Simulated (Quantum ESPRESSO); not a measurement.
# Magnetic state of NiS2 (Vaesite) from several starts

A self-consistent run ends on one state, which hangs on the start. Several orders of NiS2 (Vaesite) are started in Quantum ESPRESSO and their energies compared.

Main program and level: Quantum ESPRESSO 7.5; PBE with U = 6 eV on Ni d (ortho-atomic projectors); plane waves with GBRV 1.5 PBE potentials, no spin-orbit coupling.

## (1) Set-up

The structure is cubic, space group Pa-3 (No. 205). Conventional cell: a = 5.687 Å, b = 5.687 Å, c = 5.687 Å, α = 90.00°, β = 90.00°, γ = 90.00°. Nearest to Ni lie 6 S at 2.40 Å. Nearest to S lie 1 S at 2.06 Å and 3 Ni at 2.40 Å. Farther neighbours and most contacts between anions are not listed.

The cell comes from the Crystallography Open Database.

## (2) Run 1, typed as ferro ++++

The signs are those of the starting moments on the seeded atoms, the atoms that are given a moment.

Input file pw.in:

```
&CONTROL
  calculation = 'scf'
  prefix = 'pwscf'
  outdir = './tmp'
  pseudo_dir = './pseudo'
  disk_io = 'nowf'
  tprnfor = .true.
  tstress = .true.
/
&SYSTEM
  ibrav = 0
  celldm(1) = 8
  nat = 12
  ntyp = 2
  ecutwfc = 40
  ecutrho = 280
  nbnd = 80
  occupations = 'smearing'
  smearing = 'fd'
  degauss = 0.00734986
  nspin = 2
  starting_magnetization(1) = 0.1111
  starting_magnetization(2) = 0
/
&ELECTRONS
  conv_thr = 2.4d-08
  electron_maxstep = 150
  mixing_beta = 0.3
/
ATOMIC_SPECIES
Ni     58.6934 ni_pbe_v1.4.uspp.F.UPF
S      32.0600 s_pbe_v1.4.uspp.F.UPF
CELL_PARAMETERS alat
   1.3434299235730    0.0000000000000    0.0000000000000
   0.0000000000000    1.3434299235730    0.0000000000000
   0.0000000000000    0.0000000000000    1.3434299235730
ATOMIC_POSITIONS crystal
Ni      0.0000000000    0.0000000000    0.0000000000
Ni      0.5000000000    0.0000000000    0.5000000000
Ni      0.5000000000    0.5000000000    0.0000000000
Ni      0.0000000000    0.5000000000    0.5000000000
S       0.3955000000    0.3955000000    0.3955000000
S       0.1045000000    0.6045000000    0.8955000000
S       0.8955000000    0.1045000000    0.6045000000
S       0.6045000000    0.8955000000    0.1045000000
S       0.6045000000    0.6045000000    0.6045000000
S       0.8955000000    0.3955000000    0.1045000000
S       0.1045000000    0.8955000000    0.3955000000
S       0.3955000000    0.1045000000    0.8955000000
K_POINTS automatic
4 4 4 0 0 0
HUBBARD {ortho-atomic}
U Ni-3d 6.0000
```

On the command line:

```bash
> OMP_NUM_THREADS=1 mpirun -n 8 pw.x -nk 8 -in pw.in > pw.out
```

Output:

```text
Program PWSCF v.7.5 starts

     Message from routine setup:
     using ibrav=0 with symmetry is DISCOURAGED, use correct ibrav instead

     K-points division:     npool     =       8
     Subspace diagonalization in iterative solution of the eigenvalue problem:

     G-vector sticks info
     --------------------
     sticks:   dense  smooth     PW     G-vecs:    dense   smooth      PW
     Sum        2569    1481    429                98289    42499    6667

     Using Slab Decomposition

     bravais-lattice index     =            0
     lattice parameter (alat)  =       8.0000  a.u.
     unit-cell volume          =    1241.4094 (a.u.)^3
     number of atoms/cell      =           12
     number of atomic types    =            2
     number of electrons       =       120.00
     number of Kohn-Sham states=           80
     kinetic-energy cutoff     =      40.0000  Ry
     charge density cutoff     =     280.0000  Ry
     scf convergence threshold =      2.4E-08
     mixing beta               =       0.3000
     number of iterations used =            8  plain     mixing
     Exchange-correlation=  SLA  PW   PBX  PBC
                           (   1   4   3   4   0   0   0)
     Hubbard projectors: ortho-atomic
     Hubbard parameters of DFT+U (Dudarev formulation) in eV:
     U(Ni-3d) =  6.0000

     Internal variables: lda_plus_u =T, lda_plus_u_kind = 0

     Internal variables: orbital_resolved =F, hub_pot_fix =F, apply_U = F

     celldm(1)=   8.000000  celldm(2)=   0.000000  celldm(3)=   0.000000
     celldm(4)=   0.000000  celldm(5)=   0.000000  celldm(6)=   0.000000

     crystal axes: (cart. coord. in units of alat)
               a(1) = (   1.343430   0.000000   0.000000 )
               a(2) = (   0.000000   1.343430   0.000000 )
               a(3) = (   0.000000   0.000000   1.343430 )

     reciprocal axes: (cart. coord. in units 2 pi/alat)
               b(1) = (  0.744363  0.000000  0.000000 )
               b(2) = (  0.000000  0.744363  0.000000 )
               b(3) = (  0.000000  0.000000  0.744363 )

     PseudoPot. # 1 for Ni read from file:
     ni_pbe_v1.4.uspp.F.UPF
     Pseudo is Ultrasoft + core correction, Zval = 18.0
     Generated by new atomic code, or converted to UPF format
     Using radial grid of  865 points,  6 beta functions with:
                l(1) =   0
                l(2) =   0
                l(3) =   1
                l(4) =   1
                l(5) =   2
                l(6) =   2
     Q(r) pseudized with 10 coefficients,  rinner =    0.980   0.980   0.980
                                                       0.980   0.980

     PseudoPot. # 2 for S  read from file:
     s_pbe_v1.4.uspp.F.UPF
     Pseudo is Ultrasoft + core correction, Zval =  6.0
     Generated by new atomic code, or converted to UPF format
     Using radial grid of  907 points,  6 beta functions with:
                l(1) =   0
                l(2) =   0
                l(3) =   1
                l(4) =   1
                l(5) =   2
                l(6) =   2
     Q(r) pseudized with  8 coefficients,  rinner =    1.300   1.300   1.300
                                                       1.300   1.300

     atomic species   valence    mass     pseudopotential
     Ni               18.00    58.69340     Ni( 1.00)
     S                 6.00    32.06000     S ( 1.00)

     Starting magnetic structure
     atomic species   magnetization
     Ni              0.111
     S               0.000

     24 Sym. Ops., with inversion, found (18 have fractional translation)

   Cartesian axes

     site n.     atom                  positions (alat units)
         1        Ni     tau(   1) = (   0.0000000   0.0000000   0.0000000  )
         2        Ni     tau(   2) = (   0.6717150   0.0000000   0.6717150  )
         3        Ni     tau(   3) = (   0.6717150   0.6717150   0.0000000  )
         4        Ni     tau(   4) = (   0.0000000   0.6717150   0.6717150  )
         5        S      tau(   5) = (   0.5313265   0.5313265   0.5313265  )
         6        S      tau(   6) = (   0.1403884   0.8121034   1.2030415  )
         7        S      tau(   7) = (   1.2030415   0.1403884   0.8121034  )
         8        S      tau(   8) = (   0.8121034   1.2030415   0.1403884  )
         9        S      tau(   9) = (   0.8121034   0.8121034   0.8121034  )
        10        S      tau(  10) = (   1.2030415   0.5313265   0.1403884  )
        11        S      tau(  11) = (   0.1403884   1.2030415   0.5313265  )
        12        S      tau(  12) = (   0.5313265   0.1403884   1.2030415  )

     number of k points=    11  Fermi-Dirac smearing, width (Ry)=  0.0073
                       cart. coord. in units 2pi/alat
        k(    1) = (   0.0000000   0.0000000   0.0000000), wk =   0.0156250
        k(    2) = (   0.0000000   0.0000000   0.1860908), wk =   0.0937500
        k(    3) = (   0.0000000   0.0000000  -0.3721817), wk =   0.0468750
        k(    4) = (   0.0000000   0.1860908   0.1860908), wk =   0.1875000
        k(    5) = (   0.0000000   0.1860908  -0.3721817), wk =   0.0937500
        [... 6 further k-points ...]

     Dense  grid:    98289 G-vectors     FFT dimensions: (  60,  60,  60)

     Smooth grid:    42499 G-vectors     FFT dimensions: (  48,  48,  48)

     Check: negative core charge=   -0.000007
     Generating pointlists ...
     new r_m :   0.2340 (alat units)  1.8718 (a.u.) for type    1
     new r_m :   0.2006 (alat units)  1.6049 (a.u.) for type    2

     Initial potential from superposition of free atoms

     starting charge     111.9997, renormalised to     120.0000

     STARTING HUBBARD OCCUPATIONS:

     =================== HUBBARD OCCUPATIONS ===================
     ------------------------ ATOM    1 ------------------------
     Tr[ns(  1)] (up, down, total) =   5.00000  3.00000  8.00000
     Atomic magnetic moment for atom   1 =   2.00000
     [... lines left out ...]
     ------------------------ ATOM    2 ------------------------
     Tr[ns(  2)] (up, down, total) =   5.00000  3.00000  8.00000
     Atomic magnetic moment for atom   2 =   2.00000
     [... lines left out ...]
     ------------------------ ATOM    3 ------------------------
     Tr[ns(  3)] (up, down, total) =   5.00000  3.00000  8.00000
     Atomic magnetic moment for atom   3 =   2.00000
     [... lines left out ...]
     ------------------------ ATOM    4 ------------------------
     Tr[ns(  4)] (up, down, total) =   5.00000  3.00000  8.00000
     Atomic magnetic moment for atom   4 =   2.00000
     [... lines left out ...]
     Number of occupied Hubbard levels =   32.0000

     Atomic wfc used for Hubbard projectors are orthogonalized

     Starting wfcs are   84 randomized atomic wfcs

     Self-consistent Calculation

     iteration #  1     ecut=    40.00 Ry     beta= 0.30
     Davidson diagonalization with overlap
     ethr =  1.00E-02,  avg # of iterations =  5.5

     =================== HUBBARD OCCUPATIONS ===================
     ------------------------ ATOM    1 ------------------------
     Tr[ns(  1)] (up, down, total) =   1.76341  0.55210  2.31551
     Atomic magnetic moment for atom   1 =   1.21131
     [... lines left out ...]
     ------------------------ ATOM    2 ------------------------
     Tr[ns(  2)] (up, down, total) =   1.76341  0.55210  2.31551
     Atomic magnetic moment for atom   2 =   1.21131
     [... lines left out ...]
     ------------------------ ATOM    3 ------------------------
     Tr[ns(  3)] (up, down, total) =   1.76341  0.55210  2.31551
     Atomic magnetic moment for atom   3 =   1.21131
     [... lines left out ...]
     ------------------------ ATOM    4 ------------------------
     Tr[ns(  4)] (up, down, total) =   1.76341  0.55210  2.31551
     Atomic magnetic moment for atom   4 =   1.21131
     [... lines left out ...]
     Number of occupied Hubbard levels =    9.2620

     total energy              =   -1510.40572469 Ry
     estimated scf accuracy    <     156.21456951 Ry

     total magnetization       =     4.83 Bohr mag/cell
     absolute magnetization    =     5.56 Bohr mag/cell

     iteration #  2     ecut=    40.00 Ry     beta= 0.30
     Davidson diagonalization with overlap
     ethr =  1.00E-02,  avg # of iterations =  3.0

     total energy              =   -1562.45890665 Ry
     estimated scf accuracy    <      81.27729841 Ry

     total magnetization       =     0.32 Bohr mag/cell
     absolute magnetization    =     0.49 Bohr mag/cell

     iteration #  3     ecut=    40.00 Ry     beta= 0.30
     Davidson diagonalization with overlap
     ethr =  1.00E-02,  avg # of iterations =  2.0

     total energy              =   -1562.34176190 Ry
     estimated scf accuracy    <      22.85695734 Ry

     total magnetization       =     0.67 Bohr mag/cell
     absolute magnetization    =     0.70 Bohr mag/cell

     [... further iterations left out ...]

     iteration # 17     ecut=    40.00 Ry     beta= 0.30
     Davidson diagonalization with overlap
     ethr =  9.55E-09,  avg # of iterations =  1.4

     total energy              =   -1565.45664622 Ry
     estimated scf accuracy    <       0.00000041 Ry

     total magnetization       =     7.90 Bohr mag/cell
     absolute magnetization    =     8.03 Bohr mag/cell

     iteration # 18     ecut=    40.00 Ry     beta= 0.30
     Davidson diagonalization with overlap
     ethr =  3.44E-10,  avg # of iterations =  3.6

     total energy              =   -1565.45664860 Ry
     estimated scf accuracy    <       0.00000033 Ry

     total magnetization       =     7.90 Bohr mag/cell
     absolute magnetization    =     8.03 Bohr mag/cell

     iteration # 19     ecut=    40.00 Ry     beta= 0.30
     Davidson diagonalization with overlap
     ethr =  2.75E-10,  avg # of iterations =  2.0

     total energy              =   -1565.45664963 Ry
     estimated scf accuracy    <       0.00000010 Ry

     total magnetization       =     7.90 Bohr mag/cell
     absolute magnetization    =     8.03 Bohr mag/cell

     iteration # 20     ecut=    40.00 Ry     beta= 0.30
     Davidson diagonalization with overlap
     ethr =  8.59E-11,  avg # of iterations =  1.9

     Magnetic moment per site  (integrated on atomic sphere of radius R)
     atom   1 (R=0.234)  charge= 16.3227  magn=  1.5270
     atom   2 (R=0.234)  charge= 16.3227  magn=  1.5270
     atom   3 (R=0.234)  charge= 16.3227  magn=  1.5270
     atom   4 (R=0.234)  charge= 16.3227  magn=  1.5270
     atom   5 (R=0.201)  charge=  3.0881  magn=  0.1287
     atom   6 (R=0.201)  charge=  3.0881  magn=  0.1287
     atom   7 (R=0.201)  charge=  3.0881  magn=  0.1287
     atom   8 (R=0.201)  charge=  3.0881  magn=  0.1287
     atom   9 (R=0.201)  charge=  3.0881  magn=  0.1287
     atom  10 (R=0.201)  charge=  3.0881  magn=  0.1287
     atom  11 (R=0.201)  charge=  3.0881  magn=  0.1287
     atom  12 (R=0.201)  charge=  3.0881  magn=  0.1287

     End of self-consistent calculation

     =================== HUBBARD OCCUPATIONS ===================
     ------------------------ ATOM    1 ------------------------
     Tr[ns(  1)] (up, down, total) =   4.94834  3.44983  8.39817
     Atomic magnetic moment for atom   1 =   1.49851
     [... lines left out ...]
     ------------------------ ATOM    2 ------------------------
     Tr[ns(  2)] (up, down, total) =   4.94834  3.44983  8.39817
     Atomic magnetic moment for atom   2 =   1.49851
     [... lines left out ...]
     ------------------------ ATOM    3 ------------------------
     Tr[ns(  3)] (up, down, total) =   4.94834  3.44983  8.39817
     Atomic magnetic moment for atom   3 =   1.49851
     [... lines left out ...]
     ------------------------ ATOM    4 ------------------------
     Tr[ns(  4)] (up, down, total) =   4.94834  3.44983  8.39817
     Atomic magnetic moment for atom   4 =   1.49851
     [... lines left out ...]
     Number of occupied Hubbard levels =   33.5927

     [... lines left out ...]
     the Fermi energy is    11.2388 ev

!    total energy              =   -1565.45665055 Ry
     estimated scf accuracy    <       0.00000002 Ry
     smearing contrib. (-TS)   =      -0.00247219 Ry
     internal energy E=F+TS    =   -1565.45417836 Ry

     The total energy is F=E-TS. E is the sum of the following terms:
     one-electron contribution =   -1136.97235568 Ry
     hartree contribution      =     624.40248854 Ry
     xc contribution           =    -210.29490294 Ry
     ewald contribution        =    -843.03265995 Ry
     Hubbard energy            =       0.44325168 Ry

     total magnetization       =     7.90 Bohr mag/cell
     absolute magnetization    =     8.03 Bohr mag/cell

     convergence has been achieved in  20 iterations

     Forces acting on atoms (cartesian axes, Ry/au):

     atom    1 type  1   force =    -0.00000000    0.00000000    0.00000000
     atom    2 type  1   force =     0.00000000    0.00000000    0.00000000
     atom    3 type  1   force =     0.00000000   -0.00000000    0.00000000
     atom    4 type  1   force =    -0.00000000   -0.00000000    0.00000000
     atom    5 type  2   force =    -0.00329575   -0.00329575   -0.00329575
     atom    6 type  2   force =     0.00329575    0.00329575   -0.00329575
     atom    7 type  2   force =    -0.00329575    0.00329575    0.00329575
     atom    8 type  2   force =     0.00329575   -0.00329575    0.00329575
     atom    9 type  2   force =     0.00329575    0.00329575    0.00329575
     atom   10 type  2   force =    -0.00329575   -0.00329575    0.00329575
     atom   11 type  2   force =     0.00329575   -0.00329575   -0.00329575
     atom   12 type  2   force =    -0.00329575    0.00329575   -0.00329575

     Total force =     0.016146     Total SCF correction =     0.000033

     Computing stress (Cartesian axis) and pressure

          total   stress  (Ry/bohr**3)                   (kbar)     P=       58.07
   0.00039477   0.00000000   0.00000000           58.07        0.00        0.00
   0.00000000   0.00039477   0.00000000            0.00       58.07        0.00
   0.00000000   0.00000000   0.00039477            0.00        0.00       58.07

=------------------------------------------------------------------------------=
   JOB DONE.
=------------------------------------------------------------------------------=
```

Run time: 2.8 min. Hardware: 8 MPI ranks of Arm Neoverse N1, shared host; peak memory 1.7 GiB; 22 min of CPU time.

Spin moment in the atom's sphere by atom:

| atom | spin moment in the atom's sphere (μB) |
| --- | --- |
| Ni1 | 1.53 |
| Ni2 | 1.53 |
| Ni3 | 1.53 |
| Ni4 | 1.53 |
| S5 | 0.13 |
| S6 | 0.13 |
| S7 | 0.13 |
| S8 | 0.13 |
| S9 | 0.13 |
| S10 | 0.13 |
| S11 | 0.13 |
| S12 | 0.13 |

Numbers from this step:

```
smearing term TS       : 0.03364 eV
pressure               : 5.807 GPa
magnetization          : 7.903 μB
absolute magnetization : 8.027 μB
final state            : ferromagnetic
```

(Continued in part 2 of 3.)

[Logs and program files are shortened in this print: banners, set-up blocks, solver, clock and traceback lines can be left out without a mark of their own.]

[Logs are printed without paths, hosts, clocks, repeated set-up lines and the standing remarks that a program may print on its own settings, such as how far it seeks lower states.]

[Hosts, paths, dates, database ids (printed as entryN), source tags and the programs' standing remarks are cut or masked in the printed files.]

[Where a cell is said to come from a database of computed structures, the database is the Materials Project.]
